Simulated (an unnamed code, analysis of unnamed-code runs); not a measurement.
# Preparing Li6MgBr8 (Fm-3m) as a host crystal, part 2 of 3

Aim: the runs on the perfect crystal Li6MgBr8 (Fm-3m) that a defect calculation needs first.

unnamed code; plane-wave PAW DFT, LDA; relaxation of the host's cell and atoms (the session's first sound run).

So far: The structure; Host cell relaxation; Primitive cell on a dense mesh; Self-consistent run.

### Step 5. Defect free supercell relaxed from its symmetric sites

This cell, the one that will hold the defects, is built from the relaxed host. Its coarser k-points can move the atoms a little, so it is relaxed from the symmetric sites, as the reference for the test of stability.

This step: plane-wave PAW DFT, LDA; relaxation of the defect-free supercell from its symmetric sites (unnamed code).

Input file pristine.symmetric/input.yaml:

```yaml
crystal:
  lattice:
    - [10.6346367135, 0.0, 0.0]
    - [0.0, 10.6346367135, 0.0]
    - [0.0, 0.0, 10.6346367135]
  atoms:
    - { symbol: Li, position: [0.25, 0.0, 0.25] }
    - { symbol: Li, position: [0.25, 0.5, 0.75] }
    - { symbol: Li, position: [0.75, 0.0, 0.75] }
    - { symbol: Li, position: [0.75, 0.5, 0.25] }
    - { symbol: Li, position: [0.0, 0.25, 0.25] }
    - { symbol: Li, position: [0.0, 0.75, 0.75] }
    - { symbol: Li, position: [0.5, 0.25, 0.75] }
    - { symbol: Li, position: [0.5, 0.75, 0.25] }
    - { symbol: Li, position: [0.0, 0.25, 0.75] }
    - { symbol: Li, position: [0.0, 0.75, 0.25] }
    - { symbol: Li, position: [0.5, 0.25, 0.25] }
    - { symbol: Li, position: [0.5, 0.75, 0.75] }
    - { symbol: Li, position: [0.25, 0.0, 0.75] }
    - { symbol: Li, position: [0.25, 0.5, 0.25] }
    - { symbol: Li, position: [0.75, 0.0, 0.25] }
    - { symbol: Li, position: [0.75, 0.5, 0.75] }
    - { symbol: Li, position: [0.25, 0.25, 0.0] }
    - { symbol: Li, position: [0.25, 0.75, 0.5] }
    - { symbol: Li, position: [0.75, 0.25, 0.5] }
    - { symbol: Li, position: [0.75, 0.75, 0.0] }
    - { symbol: Li, position: [0.25, 0.25, 0.5] }
    - { symbol: Li, position: [0.25, 0.75, 0.0] }
    - { symbol: Li, position: [0.75, 0.25, 0.0] }
    - { symbol: Li, position: [0.75, 0.75, 0.5] }
    - { symbol: Mg, position: [0.0, 0.0, 0.0] }
    - { symbol: Mg, position: [0.0, 0.5, 0.5] }
    - { symbol: Mg, position: [0.5, 0.0, 0.5] }
    - { symbol: Mg, position: [0.5, 0.5, 0.0] }
    - { symbol: Br, position: [0.25, 0.25, 0.25] }
    - { symbol: Br, position: [0.25, 0.75, 0.75] }
    - { symbol: Br, position: [0.75, 0.25, 0.75] }
    - { symbol: Br, position: [0.75, 0.75, 0.25] }
    - { symbol: Br, position: [0.25, 0.25, 0.75] }
    - { symbol: Br, position: [0.25, 0.75, 0.25] }
    - { symbol: Br, position: [0.75, 0.25, 0.25] }
    - { symbol: Br, position: [0.75, 0.75, 0.75] }
    - { symbol: Br, position: [0.0, 0.2470068968, 0.0] }
    - { symbol: Br, position: [0.0, 0.7470068968, 0.5] }
    - { symbol: Br, position: [0.5, 0.2470068968, 0.5] }
    - { symbol: Br, position: [0.5, 0.7470068968, 0.0] }
    - { symbol: Br, position: [0.2529931032, 0.0, 0.5] }
    - { symbol: Br, position: [0.2529931032, 0.5, 0.0] }
    - { symbol: Br, position: [0.7529931032, 0.0, 0.0] }
    - { symbol: Br, position: [0.7529931032, 0.5, 0.5] }
    - { symbol: Br, position: [0.2470068968, 0.0, 0.0] }
    - { symbol: Br, position: [0.2470068968, 0.5, 0.5] }
    - { symbol: Br, position: [0.7470068968, 0.0, 0.5] }
    - { symbol: Br, position: [0.7470068968, 0.5, 0.0] }
    - { symbol: Br, position: [0.0, 0.0, 0.7529931032] }
    - { symbol: Br, position: [0.0, 0.5, 0.2529931032] }
    - { symbol: Br, position: [0.5, 0.0, 0.2529931032] }
    - { symbol: Br, position: [0.5, 0.5, 0.7529931032] }
    - { symbol: Br, position: [0.0, 0.0, 0.2470068968] }
    - { symbol: Br, position: [0.0, 0.5, 0.7470068968] }
    - { symbol: Br, position: [0.5, 0.0, 0.7470068968] }
    - { symbol: Br, position: [0.5, 0.5, 0.2470068968] }
    - { symbol: Br, position: [0.0, 0.2529931032, 0.5] }
    - { symbol: Br, position: [0.0, 0.7529931032, 0.0] }
    - { symbol: Br, position: [0.5, 0.2529931032, 0.0] }
    - { symbol: Br, position: [0.5, 0.7529931032, 0.5] }
basis:
  ecutwfc: 420
  xc_grid: 2
hamiltonian:
  xc: lda
kpoints:
  mp_grid: { grid: [1, 1, 1] }
scf:
  occupations: { method: fermi_dirac, width: 0.01 }
  max_iter: 80
output:
  forces: true
relax:
  f_tol: 0.01
  max_steps: 60
  escape_saddle: false
checkpoint:
  write: "../pristine.symmetric.run"
  compress: false
  write_wavefunctions: false
  write_every: 100000
```

Started as:

```
$ dft run input.yaml --threads 4 --pin off --max-ram 7536MiB --backend cpu --events-out ev --progress --plain --runs-dir out
```

Numbers of over 12 decimals in the logs are rounded to 6 here.

Log:

```text
[...]
Crystal: 60 atoms, lattice volume = 1202.730 Å³
Basis set: ecut = 420 eV, 23583 PW (Γ), exchange–correlation on 144×144×144 points (8 copies of the dense FFT grid, shifted against one another)
Bands: 228, of which v1, the nominal top of the filled ones, is band 168 counted from 1 (167 counted from 0)
Symmetry: 192 space group operations
[...]
k-points: 1
[...]
SCF iter   1: F=—  HF=-98742.948060 eV  |F-HF|=—  |Δ(HF+E_count)|=         —  Δρ=5.02e-3  dr2=1.19e-1  ethr=1.77e-3  ⟨swp⟩=7.0  Hψ=975  notcnv=0  defer=48
[...]
SCF iter   6: F=-98742.811767 eV  HF=-98742.811767 eV  |F-HF|=5.42e-8  |Δ(HF+E_count)|=   1.19e-7  Δρ=5.09e-6  dr2=2.63e-7  ethr=7.44e-10  ⟨swp⟩=5.0  Hψ=669  notcnv=0
SCF 1 converged in 6 iterations: F = -98742.811767 eV  dr2 = 2.63e-7
[...]
relax step   1: F+E_penalty+E_count = -98742.81176688 eV  Δ(F+E_penalty+E_count) = +0.000e0 eV  max|allowed force component| = 2.231e-2 eV/Å  Δτ_max = 0.0000 Å  (6 SCF iters, dr2 threshold 2.50e-6 eV, accepted)
[...]
relax step   2: F+E_penalty+E_count = -98742.81233968 eV  Δ(F+E_penalty+E_count) = -5.728e-4 eV  max|allowed force component| = 1.457e-2 eV/Å  Δτ_max = 0.0061 Å  (5 SCF iters, accepted)
SCF iter   1: F=—  HF=-98742.811854 eV  |F-HF|=—  |Δ(HF+E_count)|=         —  Δρ=5.01e-5  dr2=3.49e-5  ethr=1.06e-7  ⟨swp⟩=5.0  Hψ=647  notcnv=0  defer=53
[...]
SCF iter   4: F=-98742.812758 eV  HF=-98742.812758 eV  |F-HF|=2.58e-9  |Δ(HF+E_count)|=   6.58e-8  Δρ=1.06e-6  dr2=2.55e-8  ethr=2.98e-11  ⟨swp⟩=5.0  Hψ=744  notcnv=0
SCF 3 converged in 4 iterations: F = -98742.812758 eV  dr2 = 2.55e-8
relax step   3: F+E_penalty+E_count = -98742.81275782 eV  Δ(F+E_penalty+E_count) = -4.181e-4 eV  max|allowed force component| = 1.383e-4 eV/Å  Δτ_max = 0.0024 Å  (4 SCF iters, accepted)
SCF converged after 4 iterations
Free energy (F): -98742.812758 eV
[...]
Internal energy: -98742.812758 eV  (E = F + TS)
E sigma→0 (E₀):  -98742.812758 eV
Fermi energy:    5.152167 eV
[...]
--- Forces (eV/Å), atoms counted from 1 ---
  atom   1  Li    -0.00000000     0.00000000     0.00000000
  atom   2  Li     0.00000000    -0.00000000     0.00000000
  atom   3  Li     0.00000000     0.00000000    -0.00000000
  atom   4  Li    -0.00000000     0.00000000    -0.00000000
  atom   5  Li     0.00000000    -0.00000000     0.00000000
  atom   6  Li    -0.00000000    -0.00000000    -0.00000000
  atom   7  Li    -0.00000000    -0.00000000    -0.00000000
  atom   8  Li    -0.00000000    -0.00000000    -0.00000000
  atom   9  Li    -0.00000000     0.00000000    -0.00000000
  atom  10  Li    -0.00000000     0.00000000    -0.00000000
  atom  11  Li    -0.00000000     0.00000000    -0.00000000
  atom  12  Li    -0.00000000    -0.00000000     0.00000000
  atom  13  Li    -0.00000000     0.00000000     0.00000000
  atom  14  Li    -0.00000000    -0.00000000     0.00000000
  atom  15  Li     0.00000000    -0.00000000     0.00000000
  atom  16  Li     0.00000000    -0.00000000     0.00000000
  atom  17  Li    -0.00000000     0.00000000    -0.00000000
  atom  18  Li     0.00000000     0.00000000     0.00000000
  atom  19  Li    -0.00000000    -0.00000000    -0.00000000
  atom  20  Li     0.00000000     0.00000000    -0.00000000
  atom  21  Li    -0.00000000     0.00000000     0.00000000
  atom  22  Li    -0.00000000     0.00000000    -0.00000000
  atom  23  Li    -0.00000000     0.00000000    -0.00000000
  atom  24  Li    -0.00000000     0.00000000    -0.00000000
  atom  25  Mg    -0.00000000     0.00000000     0.00000000
  atom  26  Mg     0.00000000    -0.00000000    -0.00000000
  atom  27  Mg    -0.00000000    -0.00000000     0.00000000
  atom  28  Mg    -0.00000000    -0.00000000     0.00000000
  atom  29  Br    -0.00000000    -0.00000000    -0.00000000
  atom  30  Br    -0.00000000    -0.00000000     0.00000000
  atom  31  Br    -0.00000000    -0.00000000    -0.00000000
  atom  32  Br    -0.00000000     0.00000000     0.00000000
  atom  33  Br    -0.00000000    -0.00000000    -0.00000000
  atom  34  Br    -0.00000000     0.00000000    -0.00000000
  atom  35  Br    -0.00000000    -0.00000000     0.00000000
  atom  36  Br    -0.00000000     0.00000000     0.00000000
  atom  37  Br    -0.00000000     0.00013832     0.00000000
  atom  38  Br    -0.00000000     0.00013832    -0.00000000
  atom  39  Br    -0.00000000     0.00013832    -0.00000000
  atom  40  Br    -0.00000000     0.00013832     0.00000000
[...]
atom  49  Br     0.00000000     0.00000000    -0.00013832
  atom  50  Br     0.00000000    -0.00000000    -0.00013832
  atom  51  Br     0.00000000    -0.00000000    -0.00013832
  atom  52  Br     0.00000000    -0.00000000    -0.00013832
  atom  53  Br     0.00000000     0.00000000     0.00013832
  atom  54  Br     0.00000000    -0.00000000     0.00013832
  atom  55  Br     0.00000000     0.00000000     0.00013832
  atom  56  Br     0.00000000     0.00000000     0.00013832
  atom  57  Br     0.00000000    -0.00013832    -0.00000000
  atom  58  Br     0.00000000    -0.00013832     0.00000000
  atom  59  Br     0.00000000    -0.00013832    -0.00000000
  atom  60  Br     0.00000000    -0.00013832     0.00000000
  max |Σ_I F_I| component: 1.63e-19 eV/Å
--- Relaxed structure (3 steps of the walk, 3 accepted, 0 SCFs on fresh bases) ---
  F+E_penalty+E_count = -98742.81275782 eV   max|allowed force component| = 1.383e-4 eV/Å
  atoms:
    - { symbol: Li, position: [0.25, 0, 0.25] }
    - { symbol: Li, position: [0.25, 0.5, 0.75] }
    - { symbol: Li, position: [0.75, 0, 0.75] }
    - { symbol: Li, position: [0.75, 0.5, 0.25] }
    - { symbol: Li, position: [0, 0.25, 0.25] }
    - { symbol: Li, position: [0, 0.75, 0.75] }
    - { symbol: Li, position: [0.5, 0.25, 0.75] }
    - { symbol: Li, position: [0.5, 0.75, 0.25] }
    - { symbol: Li, position: [0, 0.25, 0.75] }
    - { symbol: Li, position: [0, 0.75, 0.25] }
    - { symbol: Li, position: [0.5, 0.25, 0.25] }
    - { symbol: Li, position: [0.5, 0.75, 0.75] }
    - { symbol: Li, position: [0.25, 0, 0.75] }
    - { symbol: Li, position: [0.25, 0.5, 0.25] }
    - { symbol: Li, position: [0.75, 0, 0.25] }
    - { symbol: Li, position: [0.75, 0.5, 0.75] }
    - { symbol: Li, position: [0.25, 0.25, 0] }
    - { symbol: Li, position: [0.25, 0.75, 0.5] }
    - { symbol: Li, position: [0.75, 0.25, 0.5] }
    - { symbol: Li, position: [0.75, 0.75, 0] }
    - { symbol: Li, position: [0.25, 0.25, 0.5] }
    - { symbol: Li, position: [0.25, 0.75, 0] }
    - { symbol: Li, position: [0.75, 0.25, 0] }
    - { symbol: Li, position: [0.75, 0.75, 0.5] }
    - { symbol: Mg, position: [0, 0, 0] }
    - { symbol: Mg, position: [0, 0.5, 0.5] }
    - { symbol: Mg, position: [0.5, 0, 0.5] }
    - { symbol: Mg, position: [0.5, 0.5, 0] }
    - { symbol: Br, position: [0.25, 0.25, 0.25] }
    - { symbol: Br, position: [0.25, 0.75, 0.75] }
    - { symbol: Br, position: [0.75, 0.25, 0.75] }
    - { symbol: Br, position: [0.75, 0.75, 0.25] }
    - { symbol: Br, position: [0.25, 0.25, 0.75] }
    - { symbol: Br, position: [0.25, 0.75, 0.25] }
    - { symbol: Br, position: [0.75, 0.25, 0.25] }
    - { symbol: Br, position: [0.75, 0.75, 0.75] }
    - { symbol: Br, position: [0, 0.246658, 0] }
    - { symbol: Br, position: [0, 0.746658, 0.5] }
    - { symbol: Br, position: [0.5, 0.246658, 0.5] }
    - { symbol: Br, position: [0.5, 0.746658, 0] }
    - { symbol: Br, position: [0.253342, 0, 0.5] }
    - { symbol: Br, position: [0.253342, 0.5, 0] }
    - { symbol: Br, position: [0.753342, 0, 0] }
    - { symbol: Br, position: [0.753342, 0.5, 0.5] }
    - { symbol: Br, position: [0.246658, 0, 0] }
    - { symbol: Br, position: [0.246658, 0.5, 0.5] }
    - { symbol: Br, position: [0.746658, 0, 0.5] }
    - { symbol: Br, position: [0.746658, 0.5, 0] }
    - { symbol: Br, position: [0, 0, 0.753342] }
    - { symbol: Br, position: [0, 0.5, 0.253342] }
    - { symbol: Br, position: [0.5, 0, 0.253342] }
    - { symbol: Br, position: [0.5, 0.5, 0.753342] }
    - { symbol: Br, position: [0, 0, 0.246658] }
    - { symbol: Br, position: [0, 0.5, 0.746658] }
    - { symbol: Br, position: [0.5, 0, 0.746658] }
    - { symbol: Br, position: [0.5, 0.5, 0.246658] }
    - { symbol: Br, position: [0, 0.253342, 0.5] }
    - { symbol: Br, position: [0, 0.753342, 0] }
    - { symbol: Br, position: [0.5, 0.253342, 0] }
    - { symbol: Br, position: [0.5, 0.753342, 0.5] }
```

The job ended after 7.6 s (4 threads of Intel Xeon Platinum 8488C (Sapphire Rapids), shared host; peak memory 1.1 GiB; 27 s of CPU time).

Hardly anything moved in the relaxation; the energy changed by under 0.2 meV an atom.

(Part 2 of 3 ends here.)

[Logs are printed without paths, hosts, clocks, repeated set-up lines and the standing remarks that a program may print on its own settings, such as how far it seeks lower states.]

[Hosts, paths, dates, database ids (printed as entryN), source tags and the programs' standing remarks are cut or masked in the printed files.]

[Runs of the host that timed out are not shown.]

[For some hosts the program warned that the k-mesh of the response run may be too coarse for force constants and the static dielectric constant; such warnings are not always shown.]
